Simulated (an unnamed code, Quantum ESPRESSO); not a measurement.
# Polarisability and absorbance of two-dimensional MgBr2 (model structure), part 3 of 3

A sheet has no bulk dielectric constant, so the results for MgBr2 (model structure) are given per area. The structure is a model built here, which may or may not match a known phase. The cell is first relaxed with the unnamed code.

Quantum ESPRESSO 7.5; DFT, PBE, plane waves with norm-conserving potentials (PseudoDojo), scalar-relativistic, independent-particle optical response without local fields and without the non-local commutator.

So far. Step 3 (Ground state): There is a gap, 4.76 eV on this mesh (points off the mesh can give less), so no carriers' term is needed.

## (4) Ground state with the final occupations

Level of this step: DFT, PBE, plane waves with norm-conserving potentials (PseudoDojo), scalar-relativistic, ground state (Quantum ESPRESSO).

The ground state once more, with the occupations that the first run showed to fit.

File scf.in:

```
&control
  calculation = 'scf'
  prefix = 'x'
  outdir = './tmp'
  pseudo_dir = './'
  verbosity = 'high'
/
&system
  ibrav = 0
  nat = 3
  ntyp = 2
  ecutwfc = 90
  occupations = 'fixed'
/
&electrons
  conv_thr = 1e-09
  electron_maxstep = 100
/
ATOMIC_SPECIES
  Br 1.0 Br.upf
  Mg 1.0 Mg.upf
CELL_PARAMETERS angstrom
  3.884186742236 0.000000002893 0.000000000000
  1.942093368612 3.363804393266 0.000000000000
  0.000000000000 0.000000000000 19.008777510000
ATOMIC_POSITIONS crystal
  Br 0.666666666667 0.666666666667 0.420724044800
  Br 0.333333333333 0.333333333333 0.579275955200
  Mg 1.000000000000 1.000000000000 0.500000000000
K_POINTS automatic
  7 7 1 0 0 0
```

The run is started by

```
$ mpirun -n 4 pw.x -nk 4 -in scf.in
```

The log of the run:

```text
[banner, memory and clock lines left out]

     using ibrav=0 with symmetry is DISCOURAGED, use correct ibrav instead

     G-vector sticks info

     bravais-lattice index     =            0
     lattice parameter (alat)  =       7.3400  a.u.
     unit-cell volume          =    1676.0294 (a.u.)^3
     number of atoms/cell      =            3
     number of atomic types    =            2
     number of electrons       =        24.00
     number of Kohn-Sham states=           12
     kinetic-energy cutoff     =      90.0000  Ry
     charge density cutoff     =     360.0000  Ry
     scf convergence threshold =      1.0E-09
     mixing beta               =       0.7000
     number of iterations used =            8  plain     mixing
     Exchange-correlation= PBE
                           (   1   4   3   4   0   0   0)

     celldm(1)=   7.340049  celldm(2)=   0.000000  celldm(3)=   0.000000
     celldm(4)=   0.000000  celldm(5)=   0.000000  celldm(6)=   0.000000

     crystal axes: (cart. coord. in units of alat)
               a(1) = (   1.000000   0.000000   0.000000 )
               a(2) = (   0.500000   0.866025   0.000000 )
               a(3) = (   0.000000   0.000000   4.893889 )

     reciprocal axes: (cart. coord. in units 2 pi/alat)
               b(1) = (  1.000000 -0.577350  0.000000 )
               b(2) = ( -0.000000  1.154701  0.000000 )
               b(3) = (  0.000000  0.000000  0.204336 )

     ./Br.upf
     Pseudo is Norm-conserving + core correction, Zval =  7.0
     Generated using ONCVPSP code by D. R. Hamann
     Using radial grid of 1098 points,  6 beta functions with:
                l(1) =   0
                l(2) =   0
                l(3) =   1
                l(4) =   1
                l(5) =   2
                l(6) =   2

     ./Mg.upf
     Pseudo is Norm-conserving, Zval = 10.0
     Generated using ONCVPSP code by D. R. Hamann
     Using radial grid of 1510 points,  4 beta functions with:
                l(1) =   0
                l(2) =   0
                l(3) =   1
                l(4) =   1

     atomic species   valence    mass     pseudopotential
     Br                7.00     1.00000     Br( 1.00)
     Mg               10.00     1.00000     Mg( 1.00)

     12 Sym. Ops., with inversion, found

                                    s                        frac. trans.

     [... symmetry matrices left out ...]
   Cartesian axes

     site n.     atom                  positions (alat units)
         1        Br     tau(   1) = (   1.0000000   0.5773503   2.0589766  )
         2        Br     tau(   2) = (   0.5000000   0.2886751   2.8349120  )
         3        Mg     tau(   3) = (   1.5000000   0.8660254   2.4469443  )

   Crystallographic axes

     site n.     atom                  positions (cryst. coord.)
         1        Br     tau(   1) = (  0.6666667  0.6666667  0.4207240  )
         2        Br     tau(   2) = (  0.3333333  0.3333333  0.5792760  )
         3        Mg     tau(   3) = (  1.0000000  1.0000000  0.5000000  )

     number of k points=     8
                       cart. coord. in units 2pi/alat
        k(    1) = (   0.0000000   0.0000000   0.0000000), wk =   0.0408163
        k(    2) = (  -0.0000000   0.1649572   0.0000000), wk =   0.2448980
        k(    3) = (  -0.0000000   0.3299144   0.0000000), wk =   0.2448980
        k(    4) = (  -0.0000000   0.4948717   0.0000000), wk =   0.2448980
        k(    5) = (   0.1428571   0.2474358   0.0000000), wk =   0.2448980
        k(    6) = (   0.1428571   0.4123930   0.0000000), wk =   0.4897959
        k(    7) = (   0.1428571  -0.5773503   0.0000000), wk =   0.2448980
        k(    8) = (   0.2857143  -0.6598289   0.0000000), wk =   0.2448980

                       cryst. coord.
        k(    1) = (   0.0000000   0.0000000   0.0000000), wk =   0.0408163
        k(    2) = (   0.0000000   0.1428571   0.0000000), wk =   0.2448980
        k(    3) = (   0.0000000   0.2857143   0.0000000), wk =   0.2448980
        k(    4) = (   0.0000000   0.4285714   0.0000000), wk =   0.2448980
        k(    5) = (   0.1428571   0.2857143   0.0000000), wk =   0.2448980
        k(    6) = (   0.1428571   0.4285714   0.0000000), wk =   0.4897959
        k(    7) = (   0.1428571  -0.4285714   0.0000000), wk =   0.2448980
        k(    8) = (   0.2857143  -0.4285714   0.0000000), wk =   0.2448980

     Dense  grid:   193429 G-vectors     FFT dimensions: (  45,  45, 225)

     Initial potential from superposition of free atoms

     starting charge      23.9992, renormalised to      24.0000

     negative rho (up, down):  1.410E-05 0.000E+00
     Starting wfcs are   13 randomized atomic wfcs

     Self-consistent Calculation

     iteration #  1     ecut=    90.00 Ry     beta= 0.70
     Davidson diagonalization with overlap

------------------
     ethr =  1.00E-02,  avg # of iterations =  2.0

     Threshold (ethr) on eigenvalues was too large:
     Diagonalizing with lowered threshold

     Davidson diagonalization with overlap

------------------
     ethr =  3.74E-04,  avg # of iterations =  2.0

     negative rho (up, down):  4.220E-07 0.000E+00

     total energy              =    -182.03624820 Ry
     estimated scf accuracy    <       0.06771381 Ry

     iteration #  2     ecut=    90.00 Ry     beta= 0.70
     Davidson diagonalization with overlap

------------------
     ethr =  2.82E-04,  avg # of iterations =  2.0

     negative rho (up, down):  1.305E-07 0.000E+00

     total energy              =    -182.05276570 Ry
     estimated scf accuracy    <       0.02118705 Ry

     iteration #  3     ecut=    90.00 Ry     beta= 0.70
     Davidson diagonalization with overlap

------------------
     ethr =  8.83E-05,  avg # of iterations =  2.0

     negative rho (up, down):  2.928E-08 0.000E+00

     total energy              =    -182.05729433 Ry
     estimated scf accuracy    <       0.00145948 Ry

     iteration #  4     ecut=    90.00 Ry     beta= 0.70
     Davidson diagonalization with overlap

------------------
     ethr =  6.08E-06,  avg # of iterations =  2.2

     total energy              =    -182.05766969 Ry
     estimated scf accuracy    <       0.00009327 Ry

     iteration #  5     ecut=    90.00 Ry     beta= 0.70
     Davidson diagonalization with overlap

------------------
     ethr =  3.89E-07,  avg # of iterations =  2.1

     total energy              =    -182.05767889 Ry
     estimated scf accuracy    <       0.00000634 Ry

     iteration #  6     ecut=    90.00 Ry     beta= 0.70
     Davidson diagonalization with overlap

------------------
     ethr =  2.64E-08,  avg # of iterations =  2.9

     total energy              =    -182.05768042 Ry
     estimated scf accuracy    <       0.00000063 Ry

     iteration #  7     ecut=    90.00 Ry     beta= 0.70
     Davidson diagonalization with overlap

------------------
     ethr =  2.63E-09,  avg # of iterations =  2.8

     total energy              =    -182.05768063 Ry
     estimated scf accuracy    <       0.00000008 Ry

     iteration #  8     ecut=    90.00 Ry     beta= 0.70
     Davidson diagonalization with overlap

------------------
     ethr =  3.49E-10,  avg # of iterations =  2.0

     total energy              =    -182.05768065 Ry
     estimated scf accuracy    <          3.2E-09 Ry

     iteration #  9     ecut=    90.00 Ry     beta= 0.70
     Davidson diagonalization with overlap

------------------
     ethr =  1.32E-11,  avg # of iterations =  3.5

     End of self-consistent calculation

          k = 0.0000 0.0000 0.0000 ( 24109 PWs)   bands (ev):

   -78.5171 -45.2673 -45.2629 -45.2629 -17.6961 -17.2039  -6.9258  -4.6319
    -4.5442  -4.5442  -4.2328  -4.2328

     occupation numbers
     1.0000   1.0000   1.0000   1.0000   1.0000   1.0000   1.0000   1.0000
     1.0000   1.0000   1.0000   1.0000

          k =-0.0000 0.1650 0.0000 ( 24097 PWs)   bands (ev):

   -78.5171 -45.2672 -45.2634 -45.2630 -17.6113 -17.1604  -6.8547  -5.2542
    -4.7564  -4.7196  -4.4986  -4.2872

     occupation numbers
     1.0000   1.0000   1.0000   1.0000   1.0000   1.0000   1.0000   1.0000
     1.0000   1.0000   1.0000   1.0000

          k =-0.0000 0.3299 0.0000 ( 24173 PWs)   bands (ev):

   -78.5170 -45.2670 -45.2644 -45.2633 -17.4011 -17.0687  -6.8877  -6.2488
    -5.3930  -5.0363  -4.5385  -4.4486

     occupation numbers
     1.0000   1.0000   1.0000   1.0000   1.0000   1.0000   1.0000   1.0000
     1.0000   1.0000   1.0000   1.0000

          k =-0.0000 0.4949 0.0000 ( 24210 PWs)   bands (ev):

   -78.5170 -45.2669 -45.2652 -45.2635 -17.1925 -17.0196  -7.3172  -6.7595
    -5.3636  -5.2502  -4.6842  -4.5859

     occupation numbers
     1.0000   1.0000   1.0000   1.0000   1.0000   1.0000   1.0000   1.0000
     1.0000   1.0000   1.0000   1.0000

     [... further k points left out ...]

     highest occupied level (ev):    -4.2328

!    total energy              =    -182.05768065 Ry
     estimated scf accuracy    <          4.2E-10 Ry

     The total energy is the sum of the following terms:
     one-electron contribution =    -649.45081195 Ry
     hartree contribution      =     321.67012644 Ry
     xc contribution           =     -36.66426342 Ry
     ewald contribution        =     182.38726829 Ry

     convergence has been achieved in   9 iterations

     XML data file, charge density, pseudopotentials, collected wavefunctions

```

## (5) Bands on the whole mesh, 17×17×1

At the fixed density, many empty bands are solved on the mesh of the response, since the spectrum sums over them.

This step: DFT, PBE, plane waves with norm-conserving potentials (PseudoDojo), scalar-relativistic, bands at fixed density (Quantum ESPRESSO 7.5).

nscf.in, as its differences from scf.in of step 4:

```diff
@@ -1,3 +1,3 @@
 &control
-  calculation = 'scf'
+  calculation = 'nscf'
   prefix = 'x'
@@ -5,3 +5,2 @@
   pseudo_dir = './'
-  verbosity = 'high'
 /
@@ -13,2 +12,5 @@
   occupations = 'fixed'
+  nbnd = 46
+  nosym = .true.
+  noinv = .true.
 /
@@ -17,2 +19,3 @@
   electron_maxstep = 100
+  diago_full_acc = .true.
 /
@@ -30,2 +33,2 @@
 K_POINTS automatic
-  7 7 1 0 0 0
+  17 17 1 0 0 0
```

The run is started by

```
$ mpirun -n 4 pw.x -nk 4 -in nscf.in
```

The log of the run:

```text
[banner, memory and clock lines left out]

     Atomic positions and unit cell read from directory:

     G-vector sticks info

     bravais-lattice index     =            0
     lattice parameter (alat)  =       7.3400  a.u.
     unit-cell volume          =    1676.0294 (a.u.)^3
     number of atoms/cell      =            3
     number of atomic types    =            2
     number of electrons       =        24.00
     number of Kohn-Sham states=           46
     kinetic-energy cutoff     =      90.0000  Ry
     charge density cutoff     =     360.0000  Ry
     Exchange-correlation= PBE
                           (   1   4   3   4   0   0   0)

     celldm(1)=   7.340049  celldm(2)=   0.000000  celldm(3)=   0.000000
     celldm(4)=   0.000000  celldm(5)=   0.000000  celldm(6)=   0.000000

     crystal axes: (cart. coord. in units of alat)
               a(1) = (   1.000000   0.000000   0.000000 )
               a(2) = (   0.500000   0.866025   0.000000 )
               a(3) = (   0.000000   0.000000   4.893889 )

     reciprocal axes: (cart. coord. in units 2 pi/alat)
               b(1) = (  1.000000 -0.577350  0.000000 )
               b(2) = ( -0.000000  1.154701  0.000000 )
               b(3) = (  0.000000  0.000000  0.204336 )

     ./Br.upf
     Pseudo is Norm-conserving + core correction, Zval =  7.0
     Generated using ONCVPSP code by D. R. Hamann
     Using radial grid of 1098 points,  6 beta functions with:
                l(1) =   0
                l(2) =   0
                l(3) =   1
                l(4) =   1
                l(5) =   2
                l(6) =   2

     ./Mg.upf
     Pseudo is Norm-conserving, Zval = 10.0
     Generated using ONCVPSP code by D. R. Hamann
     Using radial grid of 1510 points,  4 beta functions with:
                l(1) =   0
                l(2) =   0
                l(3) =   1
                l(4) =   1

     atomic species   valence    mass     pseudopotential
     Br                7.00     1.00000     Br( 1.00)
     Mg               10.00     1.00000     Mg( 1.00)

     No symmetry found

   Cartesian axes

     site n.     atom                  positions (alat units)
         1        Br     tau(   1) = (   1.0000000   0.5773503   2.0589766  )
         2        Br     tau(   2) = (   0.5000000   0.2886751   2.8349120  )
         3        Mg     tau(   3) = (   1.5000000   0.8660254   2.4469443  )

     number of k points=   289

     Number of k-points >= 100: set verbosity='high' to print them.

     Dense  grid:   193429 G-vectors     FFT dimensions: (  45,  45, 225)

     The potential is recalculated from file :

     Starting wfcs are   13 randomized atomic wfcs +   33 random wfcs

     Band Structure Calculation
     Davidson diagonalization with overlap
     c_bands:  1 eigenvalues not converged
     c_bands:  1 eigenvalues not converged
     c_bands:  1 eigenvalues not converged

     ethr =  4.17E-12,  avg # of iterations = 61.5

     End of band structure calculation

     Number of k-points >= 100: set verbosity='high' to print the bands.

     highest occupied, lowest unoccupied level (ev):    -4.2330    0.5277

     XML data file, pseudopotentials, collected wavefunctions

[... left out ...]
nverged
     c_bands:  1 eigenvalues not converged

     ethr =  4.17E-12,  avg # of iterations = 61.5

     End of band structure calculation

     Number of k-points >= 100: set verbosity='high' to print the bands.

     highest occupied, lowest unoccupied level (ev):    -4.2330    0.5277

     XML data file, pseudopotentials, collected wavefunctions

```

## (6) Dielectric function

With the density converged, the vertical transitions are summed over the zone.

This step: DFT, PBE, plane waves with norm-conserving potentials (PseudoDojo), scalar-relativistic, independent-particle optical response without local fields and without the non-local commutator (Quantum ESPRESSO 7.5).

File epsilon.in:

```
&inputpp
  prefix = 'x'
  outdir = './tmp'
  calculation = 'eps'
/
&energy_grid
  smeartype = 'gauss'
  intersmear = 0.2
  wmin = 0.0
  wmax = 15
  nw = 500
/
```

The run is started by

```
$ mpirun -n 4 epsilon.x -nk 4 -in epsilon.in
```

The log of the run:

```text
[banner, memory and clock lines left out]

     Broadcasting variables...

     IMPORTANT: XC functional enforced from input :
     Exchange-correlation= PBE
                           (   1   4   3   4   0   0   0)
     Any further DFT definition will be discarded

     G-vector sticks info

     Fermi energy [eV] is: -4.23296
     The system is a dielectric...
     metallic system: redefining wmin =     0.000000

     Performing eps calculation...

     xx,yy,zz plasmon frequences [eV] are:     7.973180887    7.973180887    7.882138113
```

Hardware: 4 MPI ranks.

Numbers from this step:

* static polarisability along x: 1.370 Å
* strongest absorbance peak: 9.809 eV
* peak absorbance: 17.78 %

The absorbance of the free sheet, E ∥ x or y has structure finer than the step of the table below, so its rows give means over 0.5 eV, whole bins alone (the curve runs from 0 to 15 eV). Peaks (eV: height): 7.18: 16.7, 9.17: 15.8, 9.80: 17.8.

Values under the direct gap are tails of Lorentzian lines. Absorbance of the free sheet, E ∥ x or y against photon energy; means over each step:

```csv
photon energy (eV),"absorbance of the free sheet, E ∥ x or y (%)"
0.5,7.8e-4
1.0,0.00302
1.5,0.00708
2.0,0.0136
2.5,0.0237
3.0,0.0397
3.5,0.0674
4.0,0.126
4.5,0.443
5.0,2.13
5.5,2.66
6.0,3.49
6.5,9.34
7.0,14.7
7.5,13.0
8.0,12.1
8.5,13.4
9.0,14.2
9.5,14.3
10.0,15.7
10.5,9.97
11.0,7.18
11.5,7.19
12.0,6.16
12.5,5.76
13.0,5.92
13.5,4.22
14.0,3.28
14.5,2.92
```

The Im polarisability per area, E ∥ x or y has structure finer than the step of the table below, so its rows give means over 0.25 eV, whole bins alone (the curve runs from 0 to 15 eV). Peaks (eV: height): 7.184: 4.43, 9.168: 3.24, 9.800: 3.51.

Values under the direct gap are tails of Lorentzian lines. The Im polarisability per area, E ∥ x or y by photon energy; means over each step:

```csv
photon energy (eV),"Im polarisability per area, E ∥ x or y (Å)"
0.25,0.00111
0.50,0.00224
0.75,0.00340
1.00,0.00462
1.25,0.00592
1.50,0.00731
1.75,0.00885
2.00,0.0106
2.25,0.0125
2.50,0.0147
2.75,0.0174
3.00,0.0206
3.25,0.0246
3.50,0.0299
3.75,0.0371
4.00,0.0483
4.25,0.0685
4.50,0.125
4.75,0.405
5.00,0.718
5.25,0.743
5.50,0.711
5.75,0.836
6.00,0.905
6.25,1.36
6.50,2.49
6.75,3.72
7.00,3.75
7.25,4.12
7.50,2.97
7.75,2.82
8.00,2.59
8.25,2.75
8.50,2.84
8.75,2.96
9.00,2.82
9.25,2.98
9.50,2.57
9.75,3.31
10.00,2.96
10.25,2.34
10.50,1.62
10.75,1.26
11.00,1.10
11.25,1.03
11.50,1.09
11.75,0.994
12.00,0.847
12.25,0.769
12.50,0.755
12.75,0.834
13.00,0.761
13.25,0.636
13.50,0.507
13.75,0.435
14.00,0.385
14.25,0.324
14.50,0.330
14.75,0.335
```

The Re polarisability per area, E ∥ x or y by photon energy:

```csv
photon energy (eV),"Re polarisability per area, E ∥ x or y (Å)"
0.0,1.37
0.5,1.38
1.0,1.39
1.5,1.42
2.0,1.47
2.5,1.53
3.0,1.62
3.5,1.74
4.0,1.93
4.5,2.28
5.0,2.33
5.5,2.63
6.0,3.18
6.5,3.94
7.0,2.09
7.5,0.252
8.0,0.754
8.5,0.705
9.0,0.140
9.5,-0.186
10.0,-1.48
10.5,-1.81
11.0,-1.36
11.5,-1.04
12.0,-1.05
12.5,-0.893
13.0,-1.03
13.5,-0.991
14.0,-0.822
14.5,-0.665
15.0,-0.611
```

## (7) Summary of results

```json
{
 "static polarisability along x": "1.37 Å",
 "strongest absorbance peak": "9.81 eV",
 "peak absorbance": "17.8 %"
}
```

In words: At this level (PBE, independent particles) the MgBr2 sheet has a static in-plane polarisability of 1.37 Å and absorbs 0.0 % of green light at normal incidence. In the base run the highest peak of the absorbance is 17.8 % of normally incident light, at 9.81 eV (E ∥ x, up to 15 eV). Excitons and phonon-assisted transitions are missing, and so are local fields; PBE gaps are as a rule too small, which pulls the onset down and the polarisability up. epsilon.x leaves out the commutator of the non-local potential, so its intensities are off, as a rule too high. The sum runs over mesh points, so small or evenly spaced maxima can still be ripples of the mesh. In the base run the cell is 19.0 Å high, and the in-plane polarisability is (ε − 1) times that height over 4π; a run in another cell uses its own height. The mesh misses the corner K of the hexagonal zone, so gaps read from it can be too wide where band edges lie there.

[Machine, clock, banner and «Message from routine» lines are left out of the logs.]

[Logs are printed without paths, hosts, clocks, repeated set-up lines and the standing remarks that a program may print on its own settings, such as how far it seeks lower states.]

[Hosts, paths, dates, database ids (printed as entryN), source tags and the programs' standing remarks are cut or masked in the printed files.]
